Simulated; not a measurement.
# Angle-resolved view of monolayer ZrHCl, part 2 of 4

How far below the vacuum do the levels of monolayer ZrHCl lie, and where along the normal do they sit?

DFT, LDA, plane-wave PAW, default files, scalar-relativistic.

So far. Step 2 (The crystal that the slab is cut from): At the Fermi level the DOS is 1.61 states/eV a cell, and on the broadened curves Zr 4d holds 89 % of the total there.

### Step 4. Bands by layer

The main run: bands along the zone's path, the projected DOS and the planar potential.

The input, input.yaml:

```yaml
crystal:
  lattice:
    - [3.3591887411, 3.0e-10, 0.0]
    - [-1.6795943708, 2.9091427858, 0.0]
    - [0.0, 0.0, 21.5140140934]
  atoms:
    - { symbol: Cl, position: [0.6666666667, 0.3333333333, 0.6450477506] }
    - { symbol: Zr, position: [0.3333333333, 0.6666666667, 0.566504722] }
    - { symbol: H, position: [0.6666666667, 0.3333333333, 0.5262834712] }
    - { symbol: H, position: [0.3333333333, 0.6666666667, 0.4737165288] }
    - { symbol: Zr, position: [0.6666666667, 0.3333333333, 0.433495278] }
    - { symbol: Cl, position: [0.3333333333, 0.6666666667, 0.3549522494] }
kpoints:
  mp_grid: { grid: [12, 12, 1] }
scf:
  occupations: { method: fermi_dirac, width: 0.05 }
  n_extra_bands: 8
hamiltonian:
  xc: lda
  pseudopotentials: { kind: paw }
output:
  forces: true
  write_potential: true
  volumetric_format: []
  efg: { contact_densities: true }
  dos:
    projected: true
    de: 0.05
    e_range: [-30, 12]
    method: { smearing: { sigma: 0.15, scheme: gaussian } }
  eigenstates:
    kpoints:
      - [0.33333333, 0.33333333, 0.0]
      - [0.31666667, 0.31666667, 0.0]
      - [0.3, 0.3, 0.0]
      - [0.28333333, 0.28333333, 0.0]
      - [0.26666667, 0.26666667, 0.0]
      - [0.25, 0.25, 0.0]
      # [... 40 more points ...]
      - [0.36666667, 0.26666667, 0.0]
      - [0.35, 0.3, 0.0]
    e_range: [-8.0, 4.0]
    unfold:
      supercell_matrix: [[1, 0, 0], [0, 1, 0], [0, 0, 1]]
      layers:
        axis: 3
        edges: [0.162685, 0.448145, 0.452319, 0.547681, 0.551855, 0.837315]
```

On the command line:

```sh
$ dft run input.yaml --threads 2 --pin off --max-ram 4096MiB --backend cpu --events-out ev --progress --plain --runs-dir out
```

Numbers of over 12 decimals in the logs are rounded to 6 here.

What it wrote:

```text
[...]
Crystal: 6 atoms, lattice volume = 210.243 Å³
Basis set: ecut = 420 eV, 4151 PW (Γ)
Bands: 28, of which v1, the nominal top of the filled ones, is band 20 counted from 1 (19 counted from 0)
Symmetry: 12 space group operations
[...]
k-points: 19 of 144
[...]
SCF iter   1: F=—  HF=-10281.156629 eV  |F-HF|=—  |Δ(HF+E_count)|=         —  Δρ=7.38e-3  dr2=1.51e-1  ethr=1.77e-3  ⟨swp⟩=7.6  Hψ=2746  notcnv=0  defer=6
[...]
SCF iter   7: F=-10281.115323 eV  HF=-10281.115323 eV  |F-HF|=1.01e-8  |Δ(HF+E_count)|=   5.13e-7  Δρ=2.98e-6  dr2=1.20e-8  ethr=2.50e-10  ⟨swp⟩=18.2  Hψ=4518  notcnv=0
SCF 1 converged in 7 iterations: F = -10281.115323 eV  dr2 = 1.20e-8
[...]
SCF converged after 7 iterations
Free energy (F): -10281.115323 eV
[...]
Internal energy: -10281.099787 eV  (E = F + TS)
E sigma→0 (E₀):  -10281.107555 eV
Entropy (-TS):   -0.015537 eV (-2.589 meV/atom)
Fermi energy:    2.314081 eV
[...]
--- Forces (eV/Å), atoms counted from 1 ---
  atom   1  Cl    -0.00000000     0.00000000     0.08825683
  atom   2  Zr    -0.00000000     0.00000000     0.07780193
  atom   3  H     -0.00000000     0.00000000    -0.00870105
  atom   4  H      0.00000000    -0.00000000     0.00870105
  atom   5  Zr     0.00000000    -0.00000000    -0.07780193
  atom   6  Cl     0.00000000    -0.00000000    -0.08825683
  max |Σ_I F_I| component: 1.27e-17 eV/Å
[...]
atom   1  Cl V_zz =    -1.094589   η = 0.0000   by run symmetry: allowed
            electrostatic potential = -1769.461183 V   contact ρ = 23905.866455 e/Å³
  atom   2  Zr V_zz =    +1.698915   η = 0.0000   by run symmetry: allowed
            electrostatic potential = -5915.017257 V   contact ρ = 488364.491729 e/Å³
  atom   3  H  V_zz =    +0.346990   η = 0.0000   by run symmetry: allowed
            electrostatic potential = -35.409686 V   contact ρ = 2.784609 e/Å³
  atom   4  H  V_zz =    +0.346990   η = 0.0000   by run symmetry: allowed
            electrostatic potential = -35.409686 V   contact ρ = 2.784609 e/Å³
  atom   5  Zr V_zz =    +1.698915   η = 0.0000   by run symmetry: allowed
            electrostatic potential = -5915.017257 V   contact ρ = 488364.491729 e/Å³
  atom   6  Cl V_zz =    -1.094589   η = 0.0000   by run symmetry: allowed
            electrostatic potential = -1769.461183 V   contact ρ = 23905.866455 e/Å³
--- Band table (eV; the first three rows and the last of 19) ---
  k-point 0: bands = [... 16 lower, -2.2935, -1.7493, 1.4485, 2.3969, 2.3969, 2.8038, 2.8038, 4.4766, ... 4 higher]
  k-point 1: bands = [... 16 lower, -2.3318, -1.7935, 1.4515, 2.1339, 2.4404, 2.6777, 2.9322, 4.3672, ... 4 higher]
  k-point 2: bands = [... 16 lower, -2.4401, -1.9463, 1.3119, 1.6612, 2.6089, 2.6590, 3.3061, 4.2566, ... 4 higher]
  k-point 18: bands = [... 16 lower, -2.9138, -2.9138, 0.3957, 2.5456, 2.9825, 4.5027, 4.5027, 4.6818, ... 4 higher]
```

It took 10 s on 2 threads of Arm Neoverse V2, shared host; peak memory 0.52 GiB.

This step gave:

```
free energy                                    : -10281.1153 eV
energy at zero smearing                        : -10281.1076 eV
share of occupied states in no projected shell : 0.0066 of the occupied states in the window
DOS at the Fermi level                         : 1.810 states/eV/cell
```

A(k,E), total over k along the path and E. Zero: Fermi level.

Values in eV⁻¹, 12 rows by 16 columns, each cell a mean:
```
2.59 1.86 1.72 2.35 3.13 3.36 3.69 3.50 3.11 2.81 2.88 2.43 1.86 1.98 2.41 2.72
0.69 1.07 1.27 1.74 1.37 0.89 0.80 0.83 1.19 1.60 1.53 0.96 0.81 0.52 0.45 0.61
1.54 1.17 1.07 0.98 1.54 2.31 2.71 2.56 2.25 1.81 1.02 0.65 0.57 0.83 1.07 1.52
0.52 0.97 1.05 1.16 1.68 1.97 1.73 1.84 1.49 0.67 0.42 0.40 0.42 0.69 0.95 0.53
0.28 0.38 0.72 1.27 1.23 0.89 0.82 0.83 1.12 1.54 1.36 1.13 1.08 0.79 0.39 0.28
0.86 0.82 0.69 0.38 0.21 0.18 0.18 0.18 0.19 0.29 0.57 0.75 0.77 0.78 0.82 0.86
0.14 0.14 0.15 0.15 0.17 0.20 0.22 0.21 0.18 0.16 0.16 0.15 0.15 0.14 0.14 0.14
0.16 0.17 0.22 0.36 0.69 1.08 1.30 1.20 0.87 0.48 0.29 0.22 0.20 0.19 0.17 0.16
0.85 1.16 1.74 2.23 2.82 3.53 3.69 3.67 3.21 2.86 2.45 1.89 1.48 1.20 0.96 0.84
2.07 2.29 2.30 2.15 2.16 1.56 1.24 1.34 1.89 1.73 1.78 2.34 2.75 2.98 2.68 2.09
3.81 2.96 2.49 2.30 1.11 0.39 0.27 0.31 0.68 1.85 2.30 2.01 2.00 2.10 2.79 3.80
1.69 1.99 1.76 1.13 0.83 0.91 0.90 0.91 0.87 0.85 1.36 1.63 1.50 1.66 1.88 1.68
```
Columns: k along the path (Å⁻¹) from 0 to 2.95; rows upwards: E (eV) from -7.7 to 2.65.

A(k,E), top over k along the path and E. Zero: Fermi level.

Ten even steps from '_' (0.04 eV⁻¹) to '@' (2.35 eV⁻¹), each cell a mean:
```
====----::::==++++====++++++==============--------==========
--::..........::--================--==------......__..::::--
__..........::::..................::::::..__________________
______......::::--::............::..::::..........__________
::::::......__..::--========--------::..__________......::::
::::............::::--========--::..__________________..::::
____............::::::......::::..__________________....____
________....::::::::::::::::::::::::::..............________
__________........______________....::........______________
____........__________________________..................____
____________________________________________________________
____________________________________________________________
____________________________________________________________
______________________......________________________________
______________..::::----==----::::....______________________
______....::--==++**%%@@@@@@@@##**++==--::..........________
------------==++++++==--::--==++++++++****######**==--------
::::::--====----==--::::::::::----::..::::::::----++++--::::
++++**++==--====::..__________..::==--::........::::--++++++
**++======++==::..______________..::==++================****
++++++++==::::::::....______....::::::::----::::::::--==++++
__............______..........________....::::::::----::..__
```
Columns: k along the path (Å⁻¹) from 0 to 2.95; rows upwards: E (eV) from -7.7 to 2.65.

A(k,E), middle over k along the path and E. Zero: Fermi level.

Ten even steps from '0' (0.03 eV⁻¹) to '9' (0.96 eV⁻¹), each cell a mean:
```
777755799889998877666676788887
542344346789998876666532212345
113334532111111123333211100011
111123454211111233455666531111
333332123555665557642211234333
222223444568887642100000001122
001221124543234421000000012100
000012334433333453222222221000
111112342100000124432222111111
666553200000000000134444555666
221100000000000000000000011122
000000000000000000000000000000
000000000000000000000000000000
000000000111111100000000000000
000001234544444553210000000000
111246653221112234564211111111
899864322111111123346888888888
333222111122222111123455554333
333321111000000011111222233333
664322210000000001123455556666
456642222110001121222111111244
001256520011111000344221122210
```
Columns: k along the path (Å⁻¹) from 0 to 2.95; rows upwards: E (eV) from -7.7 to 2.65.

Peaks of A(k,E) at the labelled points: for each region the eleven nearest the zero at most, each over 6 % of that point's highest, and the highest may be left out; weight and spread sum the levels within three half widths or 0.3 eV, so near peaks share levels. Peaks of the spectral function, the first 40 of 66 rows:

```csv
point,weight on,E (eV),A (1/eV),weight near the peak,rms spread of levels (eV)
K,total,-6.78,6.506,4,0.036
K,total,-6.16,3.903,2,0
K,total,-5.24,3.437,2,0
K,total,-1.92,1.66,1,0
K,total,0.24,1.962,2,0.218
K,total,0.66,1.991,2,0.218
K,total,2.22,4.351,3,0.084
K,top,-6.8,2.696,1.656,0.036
K,top,-6.16,1.705,0.897,0
K,top,-5.24,1.076,0.607,0
K,top,-1.92,0.334,0.194,0
K,top,0.24,0.774,0.777,0.218
K,top,0.66,0.751,0.777,0.218
K,top,2.22,1.567,1.076,0.083
K,middle,-6.76,1.068,0.645,0.019
K,middle,-6.16,0.446,0.183,0
K,middle,-5.22,1.228,0.751,0
K,middle,-1.92,0.929,0.574,0
K,middle,0.26,0.324,0.361,0.215
K,middle,0.66,0.413,0.361,0.215
K,middle,2.24,1.078,0.749,0.086
Γ,total,-7.4,1.654,1,0
Γ,total,-5.46,1.994,1,0
Γ,total,-4.62,6.627,5,0.224
Γ,total,-4.1,2.422,5,0.224
Γ,total,-0.86,1.856,1,0
Γ,total,0.1,3.971,4,0.203
Γ,total,0.48,3.963,4,0.203
Γ,total,2.24,5.884,5,0.219
Γ,top,-7.4,0.652,0.393,0
Γ,top,-5.46,0.77,0.366,0
Γ,top,-4.62,3.194,2.251,0.189
Γ,top,-0.86,0.674,0.364,0
Γ,top,0.1,1.364,1.431,0.203
Γ,top,0.48,1.478,1.431,0.203
Γ,top,2.24,2.011,1.799,0.236
Γ,middle,-7.4,0.308,0.188,0
Γ,middle,-5.48,0.442,0.263,0
Γ,middle,-4.06,0.638,0.448,0.198
Γ,middle,-0.86,0.453,0.245,0
```

The DOS has structure finer than the step of the table below, so its rows give means over 1 eV, whole bins alone (the curve runs from -29.8 to 2.38 eV). Peaks (eV: height): total -27.5: 18.5, -17.1: 8.05, -6.8: 5.55, -5.1: 9.42; Cl 3p -6.8: 3.58, -6.3: 3.58, -5.1: 6.24; Zr 4d -5.1: 1.63, -1.7: 2.91, -0.8: 3.42, 0.6: 3.03; H 1s -27.8: 0.310, -7.7: 0.734, -6.4: 0.812, -5.1: 1.32; Zr 5s -17.5: 0.339, -7.7: 0.458, -6.3: 0.157, -1.7: 0.293.

* holds the states left over by the projection beside any projected weight of its own. The DOS by E, zero at the Fermi level; means over each step; 7 of 8 lines; values in states/eV/cell:

```csv
E (eV),total,Cl 3p,Zr 4d,H 1s,Zr 5s,Zr 5p*,Cl 3s
-29,0,0,0,0,0,0,0
-28,7.04,0.0511,0.0322,0.0970,0.0280,0,0.0344
-27,4.96,0.0191,0.0168,0.00511,0.00843,0,0.00445
-26,0,0,0,0,0,0,0
-25,0,0,0,0,0,0,0
-24,0,0,0,0,0,0,0
-23,0,0,0,0,0,0,0
-22,0,0,0,0,0,0,0
-21,0,0,0,0,0,0,0
-20,0,0,0,0,0,0,0
-19,0,0,0,0,0,0,0
-18,0.663,0.00232,0.0159,5.2e-4,0.0778,0.0117,0.555
-17,3.34,0.0122,0.201,0.00395,0.115,0.0507,2.95
-16,0,0,0,0,0,0,0
-15,0,0,0,0,0,0,0
-14,0,0,0,0,0,0,0
-13,0,0,0,0,0,0,0
-12,0,0,0,0,0,0,0
-11,0,0,0,0,0,0,0
-10,0,0,0,0,0,0,0
-9,0.0732,0.0133,0.00141,0.0296,0.0235,0.00182,0.00367
-8,1.37,0.411,0.225,0.406,0.268,0.0309,0.0276
-7,4.02,2.54,0.747,0.464,0.168,0.0827,0.0241
-6,3.92,2.82,0.590,0.289,0.0973,0.0741,0.0442
-5,6.11,4.16,1.05,0.758,0.0266,0.0872,0.0271
-4,0.512,0.230,0.133,0.140,0.00241,0.00577,5.8e-4
-3,0,0,0,0,0,0,0
-2,1.37,0.107,1.06,0.0115,0.0981,0.0860,0.00726
-1,2.04,0.113,1.74,0.0222,0.0936,0.0666,0.00158
0,1.74,0.105,1.54,0.00942,0.0157,0.0628,7.0e-4
1,2.36,0.218,2.00,0.0144,0.0150,0.105,0.00240
```

Simulated valence spectra by photon energy, shown to 13 eV, since a deeper line would dwarf them at some energies; the 100 % can be that line's tail at the edge; this run's widths, added to any smearing of the DOS itself: Gaussian 0.2 eV, Lorentzian 0.1 eV plus 0.05 an eV of depth. The intensity by binding energy, zero at the Fermi level; values in % of the maximum within 13 eV:

```csv
binding energy (eV),21.2 eV,150 eV,1486.7 eV,5950 eV
-1.0,0.701,0.561,1.48,2.95
-0.5,1.29,0.820,2.28,3.76
0.0,13.0,5.13,17.9,17.1
0.5,28.7,11.0,39.0,38.0
1.0,38.5,15.3,52.3,53.0
1.5,26.9,11.7,38.1,47.4
2.0,19.8,9.01,27.9,33.1
2.5,3.17,2.38,4.80,7.15
3.0,2.80,2.71,4.08,6.34
3.5,4.33,4.36,5.53,7.79
4.0,12.9,11.8,13.5,15.3
4.5,41.5,39.8,41.4,41.0
5.0,96.3,96.5,95.8,94.3
5.5,71.8,75.0,76.0,81.4
6.0,53.7,61.4,61.8,73.6
6.5,48.8,66.4,69.9,84.2
7.0,-,56.6,60.5,75.9
7.5,-,30.4,37.1,62.8
8.0,-,14.3,20.0,45.8
8.5,-,6.35,9.73,26.8
9.0,-,3.13,5.17,13.5
9.5,-,2.00,3.76,10.0
10.0,-,1.51,3.28,9.31
10.5,-,1.25,3.11,9.37
11.0,-,1.10,3.10,9.85
11.5,-,1.03,3.21,10.7
12.0,-,1.01,3.44,11.8
12.5,-,1.04,3.77,13.4
```

Maxima picked by a test of local sharpness, so broad peaks and shoulders can be missing; peaks within 0.45 eV of a curve's cut are left out. Valence peaks, by row:

```csv
photon energy (eV),binding energy (eV),height (% of the maximum within 13 eV),main shell,its share (%)
21.2,5.1,100,Cl 3p,71.21
21.2,1.75,38.84,Zr 4d,88.8
21.2,0.85,49.28,Zr 4d,92.36
150,27.55,37.6,Zr 4p,96.54
150,17.25,46.1,Cl 3s,96.72
150,6.4,66.77,Cl 3p,90.41
150,5.1,100,Cl 3p,91.66
150,1.75,17.05,Zr 4d,64.99
150,0.85,19.26,Zr 4d,75.9
1487,27.55,580.3,Zr 4p,99.53
1487,17.25,156,Cl 3s,94.82
1487,6.45,70,Cl 3p,65.28
1487,5.1,100,Cl 3p,69.54
1487,1.75,54.62,Zr 4d,84.24
1487,0.85,66.56,Zr 4d,91.18
5950,27.55,2013,Zr 4p,99.57
5950,17.25,640.4,Cl 3s,96.16
5950,6.4,85.2,Cl 3p,46.77
5950,5.15,100,Cl 3p,60.07
5950,1.75,66.16,Zr 4d,53.9
5950,0.85,65.44,Zr 4d,71.88
```

From the Fermi level. Planar mean, electrostatic potential against z:

z (Å), planar mean, electrostatic potential (eV) and a bar from the least value:
```
      0.0        4.0 ##############################
      0.5        4.0 ##############################
      1.0        4.0 ##############################
      1.5        4.0 ##############################
      2.0        4.0 ##############################
      2.5        4.0 ##############################
      3.0        4.0 ##############################
      3.5        4.0 ##############################
      4.0        4.0 ##############################
      4.5        4.0 ##############################
      5.0        4.0 ##############################
      5.5        4.0 ##############################
      6.0        3.8 ##############################
      6.5        3.0 ############################
      7.0       -1.6 ######################
      7.5       -8.6 ###########
      8.0       -7.9 ############
      8.5       -5.9 ###############
      9.0      -14.2 ###
      9.5      -16.0 
     10.0       -8.4 ###########
     10.5       -1.3 ######################
     11.0       -1.1 ######################
     11.5       -8.2 ############
     12.0      -15.9 
     12.5      -14.4 ##
     13.0       -5.9 ###############
     13.5       -7.8 ############
     14.0       -8.7 ###########
     14.5       -1.8 #####################
     15.0        3.0 ############################
     15.5        3.8 ##############################
     16.0        4.0 ##############################
     16.5        4.0 ##############################
     17.0        4.0 ##############################
     17.5        4.0 ##############################
     18.0        4.0 ##############################
     18.5        4.0 ##############################
     19.0        4.0 ##############################
     19.5        4.0 ##############################
     20.0        4.0 ##############################
     20.5        4.0 ##############################
     21.0        4.0 ##############################
```

The intensity has structure finer than the step of the table below, so its rows give means over 1 eV, whole bins alone (the curve runs from -29.8 to 1.38 eV). Peaks (eV: height): Cl K-beta -5.2: 99.8; Cl K-beta, E along x -5.1: 105; Cl K-beta, E along y -5.1: 105; Cl K-beta, E along z -6.3: 92.8; Cl L2,3 -17.2: 99.9.

Shapes are the site's partial DOS without matrix elements, which overweights lines from ligand s bands. The intensity by emission energy less the core level's binding energy, zero at the Fermi level; means over each step; values in % of the unpolarised maximum:

```csv
emission energy less the core level's binding energy (eV),Cl K-beta,"Cl K-beta, E along x","Cl K-beta, E along y","Cl K-beta, E along z","Cl L2,3",Zr L-beta2
-29,0.374,0.333,0.333,0.455,0.433,0.899
-28,0.709,0.633,0.633,0.863,0.902,1.31
-27,0.641,0.601,0.601,0.721,0.761,1.29
-26,0.348,0.333,0.333,0.377,0.503,0.959
-25,0.241,0.233,0.233,0.257,0.516,0.784
-24,0.213,0.208,0.208,0.224,0.633,0.755
-23,0.213,0.209,0.209,0.221,0.849,0.810
-22,0.226,0.223,0.223,0.233,1.23,0.941
-21,0.251,0.248,0.248,0.256,1.98,1.18
-20,0.287,0.284,0.284,0.293,3.73,1.64
-19,0.347,0.344,0.344,0.354,9.62,2.67
-18,0.476,0.470,0.470,0.487,44.7,4.90
-17,0.588,0.570,0.570,0.623,78.5,6.22
-16,0.576,0.566,0.566,0.596,18.5,4.24
-15,0.661,0.655,0.655,0.671,5.48,2.89
-14,0.823,0.819,0.819,0.832,2.59,2.60
-13,1.08,1.07,1.07,1.09,1.52,2.83
-12,1.49,1.48,1.48,1.50,1.00,3.48
-11,2.21,2.19,2.19,2.24,0.723,4.74
-10,3.70,3.65,3.65,3.81,0.578,7.27
-9,7.99,7.69,7.69,8.59,0.729,13.3
-8,24.6,25.3,25.3,23.3,1.44,27.9
-7,63.6,63.0,63.0,64.7,1.65,47.2
-6,84.1,81.3,81.3,89.7,2.12,56.6
-5,88.4,92.8,92.8,79.5,1.41,56.8
-4,29.8,29.5,29.5,30.2,0.322,38.8
-3,8.64,8.37,8.37,9.18,0.188,37.2
-2,6.23,5.05,5.05,8.60,0.441,71.4
-1,5.36,4.04,4.04,7.96,0.238,96.6
0,2.78,2.35,2.35,3.50,0.132,62.1
```

(Part 2 of 4 ends here.)

[Logs are printed without paths, hosts, clocks, repeated set-up lines and the standing remarks that a program may print on its own settings, such as how far it seeks lower states.]

[Hosts, paths, dates, database ids (printed as entryN), source tags and the programs' standing remarks are cut or masked in the printed files.]

[Maps of the electrostatic potential energy from the program leave out the sawtooth potential of an applied field or a dipole correction, so their vacuum need not be flat; work functions include it.]
